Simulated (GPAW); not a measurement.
# Calculated records

```
BeSe (F-43m): G0W0 with GPAW, start to end
1.0
     0.00000    2.53500    2.53500
     2.53500    0.00000    2.53500
     2.53500    2.53500    0.00000
Be Se
1 1
Direct
  0.00000 0.00000 0.00000
  0.25000 0.25000 0.25000
# method: DFT, LDA, plane waves, PAW (and 1 further level or step)
# program: GPAW 26.7.0
# settings of one run: cutoff 600 eV, GPAW PAW setups 1.2.1 data release, 6×6×6 k-mesh, nbands 83
# cost: 3 runs, 46 s in all on 4 MPI ranks of Arm Neoverse V2, shared host (the runs of this entry)
# notes: The database entry behind the starting cell differs from later determinations by our own check (about 1.3 % short). The cell and positions come from the Crystallography Open Database and are kept as given unless a step says otherwise. Limits: no spin-orbit coupling. Bands and cutoff are finite, so the gap is not at the basis limit. The miss can reach some tenths of an eV and take either sign; the mesh is an error of its own.
# LDA gap: 2.38 eV, indirect
# G0W0 gap on the mesh: 3.39 eV
# GW settings: 6×6×6 mesh, 73 bands, screening to 100 eV, Godby-Needs plasmon pole
# known limits: not at the basis limit; no spin-orbit coupling
```

[Paths, hosts, dates, memory and timing lines, banners, echoed tables and standing remarks are left out of the program output.]

[Logs are printed without paths, hosts, clocks, repeated set-up lines and the standing remarks that a program may print on its own settings, such as how far it seeks lower states.]

[Runs of the session that timed out or met a known fault of the program may be left out.]

[Hosts, paths, dates, database ids (printed as entryN), source tags and the programs' standing remarks are cut or masked in the printed files.]
